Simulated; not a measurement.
# The interstitial B_i (void) in SiC (P6_3mc) at charge 0, part 2 of 2

One charge state (0) of a interstitial in SiC (P6_3mc), run in a cell of 108 host atoms with 1 B put in.

Plane-wave PAW DFT, r2SCAN; relaxation and single points of a defect supercell.

So far: The structure; Relaxing the atoms, r2SCAN.

### Step 2. Relaxing the atoms, r2SCAN (continued)

Level of this step: plane-wave PAW DFT, r2SCAN; relaxation of all atoms of a defect supercell; PAW set soft_1.

Step by step:

```
step  energy less that of the first step (eV)  largest force component (eV/Å)
   1                                   0.0000                          3.8064
   2                                  -3.4837                          4.0262
   3                                  -5.2525                          2.4939
   4                                  -5.6323                          0.3647
   5                                  -5.6520                          0.2647
   6                                  -5.6595                          0.1568
   7                                  -5.6376                          0.5041
   8                                  -5.6640                          0.0324
   9                                  -5.6642                          0.0054
```

Relaxation step 7 was tried and not accepted.

The atoms that moved most (Å, from the sites as typed, ahead of the random displacement, the mean shift of all atoms taken out):

```
atom      dx      dy      dz  length
B109  -0.018   0.009  -0.499   0.499
Si74  -0.106  -0.046  -0.085   0.143
Si14  -0.016   0.112  -0.086   0.142
 Si2   0.080  -0.051  -0.089   0.130
 C56  -0.088  -0.032   0.008   0.094
Si53  -0.074  -0.031   0.043   0.091
 Si5  -0.011   0.077   0.043   0.089
  C8  -0.019   0.085   0.008   0.088
```

The largest force component ends at 0.0054 eV/Å, within the tolerance of 0.02 eV/Å. The energy fell by 5.66 eV, counted from the randomly displaced start.

Neighbours of B109 at the end:

```
atom  distance (Å)
 C56         1.752
 C20         1.756
  C8         1.758
Si14         2.209
Si74         2.210
 Si2         2.220
Si17         2.254
Si53         2.266
 Si5         2.267
```

### Step 3. Single point on the relaxed structure

The relaxed structure is kept and the sampling changed to a 2×2×2 shifted mesh. This run also reports how far each state near the gap is spread, and the spin density at the nuclei.

The sampling is now a 2×2×2 shifted mesh.

q0_M1.point/input.yaml

```yaml
crystal:
  checkpoint: "../q0_M1.relax.run"
  host: checkpoint
basis:
  ecutwfc: 500
  xc_grid: 2
hamiltonian:
  xc: r2scan
  pseudopotentials: { kind: paw, paw: { folder: soft_1 } }
kpoints:
  mp_grid: { grid: [2, 2, 2], shift: [0.5, 0.5, 0.5] }
magnetization:
  spin_polarized: true
  initial_magnetization: 1
  spin_locking: { lock_magnetization: hard }
scf:
  occupations: { method: fermi_dirac, width: 0.01 }
  max_iter: 80
output:
  forces: true
  eigenvalues: true
  charged_corrections:
    epsilon: [7.09, 7.09, 7.35]
    static_epsilon: [10.43, 10.43, 10.95]
    defect_position: [0.111111, 0.222222, 0.437048]
  eigenstates: { localisation: true }
  populations: true
  efg: {}
checkpoint:
  read: "../q0_M1.relax.run"
  write: "../q0_M1.point.run"
  compress: false
  write_wavefunctions: false
  write_every: 100000
```

Started as:

```
$ dft run input.yaml --threads 4 --pin off --max-ram 15073MiB --backend cpu --events-out ev --progress --plain --runs-dir out
```

Numbers of over 12 decimals in the logs are rounded to 6 here.

Log:

```text
[...]
crystal.checkpoint: the structure is that of <dir>, a `relax` run, at its step 9: its result, under r2scan at a charge of 0 e; 109 atoms read, 0 with a starting moment; crystal.structure_sha256 for this input is
[...]
Crystal: 109 atoms, lattice volume = 1116.095 Å³
Basis set: ecut = 500 eV, 28399 PW (Γ), exchange–correlation on 144×144×240 points (8 copies of the dense FFT grid, shifted against one another)
Bands: 327, of which v1, the nominal top of the filled ones, is band 218 counted from 1 (217 counted from 0)
Symmetry: 1 space group operations
[...]
k-points: 4 of 8 (time reversal used)
[...]
Stability of the state it starts from, as read at its close in the collinear treatment: not read, because the mixer in use, unlike msr1, does not test its closes by its own steps (another_mixer); its run was given moments
Starting moments: Σ|m| = 1 μB on 109 of 109 sites; this step starts from the density that it was given
[...]
SCF iter  11: F=-48281.722783 eV  HF=-48281.722783 eV  |F-HF|=1.18e-9  |Δ(HF+E_count)|=   2.18e-9  Δρ=4.95e-7 (↑4.91e-7 ↓4.95e-7)  dr2=8.18e-9  dr2_τ=3.76e-11  dr2_m=2.05e-10  M=1.000 μB ∫|m|=1.087 μB  ethr=5.82e-12  ⟨swp⟩=3.1  Hψ=5857  notcnv=0
SCF 1 converged in 11 iterations: F = -48281.722783 eV  dr2 = 8.18e-9
[...]
this state was not tested for a lower state beside it, because the mixer in use, unlike msr1, does not test its closes by its own steps (another_mixer; see scf.mixing.algorithm and scf.lower_state_search)
SCF converged after 11 iterations
Magnetization: 1.0000 μB (218.0000 up, 217.0000 down)
Absolute magnetization: 1.0901 μB (∫|ρ↑−ρ↓|, with the PAW one-centre terms)
[...]
Per-site moments (μB) at R_I (Å): [(0.000310039, 0.775707), (0.00445183, 0.755069), (0.000345293, 0.771274), [... 106 left out ...]
Free energy (F): -48281.722783 eV
[...]
Internal energy: -48281.722782 eV  (E = F + TS)
E sigma→0 (E₀):  -48281.722783 eV
Entropy (-TS):   -0.000001 eV (-0.000 meV/atom)
Fermi energy:    11.999765 (↑ 12.156483, ↓ 11.340908) eV
[...]
--- Forces (eV/Å), atoms counted from 1 ---
  atom   1  Si     0.04570045    -0.02167747     0.03779508
  atom   2  Si    -0.15885822     0.11134202     0.14081825
  [... 2 atoms left out ...]
  atom   5  Si     0.06896762     0.05149966    -0.04491622
  [... 2 atoms left out ...]
  atom   8  C      0.07745143     0.06365329     0.06549433
  [... 2 atoms left out ...]
  atom  11  C     -0.01060815     0.00080857     0.01506901
  [... 5 atoms left out ...]
  atom  17  Si     0.06234954    -0.04940926    -0.00159737
  [... 2 atoms left out ...]
  atom  20  C      0.15565451    -0.08668732    -0.01407173
  [... 2 atoms left out ...]
  atom  23  C      0.01272093     0.01609988    -0.08987689
  [... 29 atoms left out ...]
  atom  53  Si    -0.00494962    -0.07374626    -0.04305362
  [... 2 atoms left out ...]
  atom  56  C      0.01773493    -0.06948925     0.06721895
  [... 26 atoms left out ...]
  atom  83  C     -0.01821606     0.01816580    -0.08691464
  [... 25 atoms left out ...]
  atom 109  B      0.04913843    -0.03896770    -0.06314632
  max |Σ_I F_I| component: 2.84e-2 eV/Å
--- PAW observables at the nuclei: V_zz in 10²¹ V/m², potentials from the cell's mean, atoms counted from 1 ---
  [... 8 lines on atoms farther from the defect left out ...]
  atom   5  Si V_zz =    +2.403303   η = 0.5449   by run symmetry: allowed
            electrostatic potential = -1361.393421 V   contact ρ = 12850.475293 e/Å³   contact ρ_s (e/Å³): all electrons +0.000995, valence +0.001378
  [... 4 lines on atoms farther from the defect left out ...]
  atom   8  C  V_zz =    +1.643796   η = 0.4426   by run symmetry: allowed
[...]
atom  11  C  V_zz =    -0.148230   η = 0.3670   by run symmetry: allowed
[...]
atom  17  Si V_zz =    +2.408142   η = 0.5121   by run symmetry: allowed
[...]
atom  20  C  V_zz =    +1.628451   η = 0.4297   by run symmetry: allowed
[...]
atom  23  C  V_zz =    -0.221474   η = 0.1999   by run symmetry: allowed
[...]
atom  53  Si V_zz =    +2.411668   η = 0.5513   by run symmetry: allowed
[...]
atom  56  C  V_zz =    +1.635199   η = 0.4441   by run symmetry: allowed
[...]
atom  83  C  V_zz =    -0.228613   η = 0.1622   by run symmetry: allowed
[...]
atom 109  B  V_zz =    -2.289832   η = 0.0170   by run symmetry: allowed
[...]
--- Band table (eV; the first three rows and the last of 8) ---
[...]
[... further k-points left out ...]
--- Löwdin populations: 109 sites ---
  site symbol       q [e]    m [muB]
     0     Si      2.9328     0.0007
     1     Si      2.8613     0.0200
  [... 2 atoms left out ...]
     4     Si      2.9112     0.0009
  [... 2 atoms left out ...]
     7      C      4.8655     0.0190
  [... 2 atoms left out ...]
    10      C      4.9796     0.0007
  [... 5 atoms left out ...]
    16     Si      2.9102     0.0001
  [... 2 atoms left out ...]
    19      C      4.8615     0.0100
  [... 2 atoms left out ...]
    22      C      4.9812     0.0023
  [... 29 atoms left out ...]
    52     Si      2.9111     0.0008
  [... 2 atoms left out ...]
    55      C      4.8647     0.0192
  [... 26 atoms left out ...]
    82      C      4.9811     0.0025
  [... 25 atoms left out ...]
   108      B      3.2455     0.0381
  spilling = 0.010691 (of n_electrons = 435.000000)
```

Run time: 8.8 min. Hardware: 4 threads of Arm Neoverse V2, shared host; peak memory 9.2 GiB; 33 min of CPU time.

Under r2SCAN at a 2×2×2 shifted mesh the largest force component on this structure is 0.32 eV/Å, so it isn't at rest in these settings.

From eigenstates.tsv, first k-point; energies on the run's zero. The participation number counts the atoms that a state is spread over, of 109; bands count from 0.

```
spin  band  energy (eV)  occupation  participation  largest share on  share
down   211        8.822        1.00           61.3               C59   0.04
down   212        8.954        1.00           72.1               C79   0.03
down   213        9.006        1.00           67.7               C33   0.03
down   214        9.098        1.00           70.2               C48   0.02
down   215        9.215        1.00           70.8              C105   0.02
down   216       10.709        1.00           10.7              B109   0.27
down   217       12.158        0.00           67.4              Si86   0.03
down   218       12.339        0.00           71.7              Si76   0.03
down   219       12.585        0.00           76.8              Si99   0.02
down   220       12.703        0.00           85.9              Si39   0.02
down   221       12.966        0.00           99.1              Si14   0.02
  up   212        8.948        1.00           72.0               C79   0.03
  up   213        9.000        1.00           67.4               C33   0.04
  up   214        9.092        1.00           70.1               C48   0.02
  up   215        9.210        1.00           70.4              C105   0.02
  up   216       10.687        1.00           10.7              B109   0.27
  up   217       12.032        1.00           60.6              Si86   0.03
  up   218       12.281        0.00           68.5              Si76   0.03
  up   219       12.563        0.00           71.9              Si99   0.03
  up   220       12.674        0.00           90.6              Si39   0.02
  up   221       12.914        0.00           98.7              Si14   0.02
  up   222       13.182        0.00           38.4              B109   0.10
```

Valence electrons by atom (Löwdin), nearest atoms first, with the excess over far atoms of the same element, which can also hold differences between inequivalent host sites (the log counts sites from 0):

```
atom  distance from the centre (Å)  electrons  excess
B109                          0.50      3.246       -
 C56                          1.93      4.865  -0.114
  C8                          1.93      4.865  -0.113
 C20                          1.96      4.861  -0.117
Si53                          1.97      2.911  -0.031
 Si5                          1.97      2.911  -0.031
Si17                          1.98      2.910  -0.032
 C11                          2.43      4.980   0.001
```

The atoms' spheres hold 0.21 of the 1 μB, none over 0.02 μB.

Isotropic hyperfine couplings from the contact spin densities (Fermi contact term with core polarisation, no dipolar part), the largest:

```
atom  isotope  distance from the centre (Å)  contact spin density (e/Å³)  A (MHz)
Si98     29Si                          3.91                        0.355    -46.8
Si50     29Si                          3.90                        0.353    -46.5
 C56      13C                          1.93                        0.277     46.1
  C8      13C                          1.93                        0.276     46.0
 C96      13C                          8.00                        0.216     36.0
B109      11B                          0.50                        0.164     34.8
 C46      13C                          5.83                        0.172     28.7
 C34      13C                          5.83                        0.172     28.6
 C20      13C                          1.96                        0.168     27.9
 C70      13C                          5.83                        0.167     27.9
```

From the caveats of place-levels on the r2SCAN run of this state at a 2×2×2 shifted mesh, each cut to its opening words:

- charge 0 (1 μB): its alignment with the host at atomic sites is doubtful: the mean over the far sites moves by -0.0968 eV from their farther parts to their nearer, more than [...]
- charge 0 (1 μB): its sublattices stand up to 0.0308 Å off the host's, which by the two runs' forces adds about +0.02 eV to its energy against the host's, and moves the band [...]
- charge 0 (1 μB): its moments are held at its close (magnetization.spin_locking), by a field of 0.034 eV a Bohr magneton, and its energy and levels are of the state that this [...]
- charge 0 (1 μB): flagged: stability check not made

### Step 4. Results

```json
{"charge": "0", "total moment": "1.00 μB, locked in the input", "energy gained in the first finished relaxation of this state as set up": "5.66 eV, from the start as set up", "largest displacement from the places given at the start": "0.50 Å", "neighbours of B109": "C 1.75, C 1.76, C 1.76, Si 2.21, Si 2.21, Si 2.22, Si 2.25, Si 2.27, Si 2.27 Å", "states at the filling edge": "highest filled above lowest empty"}
```

At charge 0 the cell relaxes by 5.66 eV from its start (a figure that depends in part on that start) in its first finished relaxation; after the last one (r2SCAN) atoms stand up to 0.50 Å from the places given at the start. place-levels (r2SCAN) holds charge 0 at 1 μB, and puts (+1/0) at 2.34 eV and (0/−1) at 2.43 eV (with band filling) above the valence top, with a gap of 2.37 eV. The energy fell by 5.664 eV from the randomly displaced start; against the sites as typed, B109 ends farthest off, by 0.50 Å, once the mean shift is taken out. Under r2SCAN at a 2×2×2 shifted mesh, the highest filled level lies above the lowest empty one, over k-points or spin channels, under a smearing of 0.01 eV. Under r2SCAN the spin or a carrier reads as spread out; as far as it is, those hyperfine couplings shrink as the cell grows and aren't those of a centre alone. Limits: r2SCAN makes the gap too small and tends to spread out bound carriers; force components of up to 0.32 eV/Å remain in a run at the final settings.

[Logs are printed without paths, hosts, clocks, repeated set-up lines and the standing remarks that a program may print on its own settings, such as how far it seeks lower states.]

[Hosts, paths, dates, database ids (printed as entryN), source tags and the programs' standing remarks are cut or masked in the printed files.]

[A defect's name tells the site on which it was built; relaxed atoms can leave that site.]

[For some hosts the program warned that the k-mesh of the response run may be too coarse for force constants and the static dielectric constant; such warnings are not shown here.]
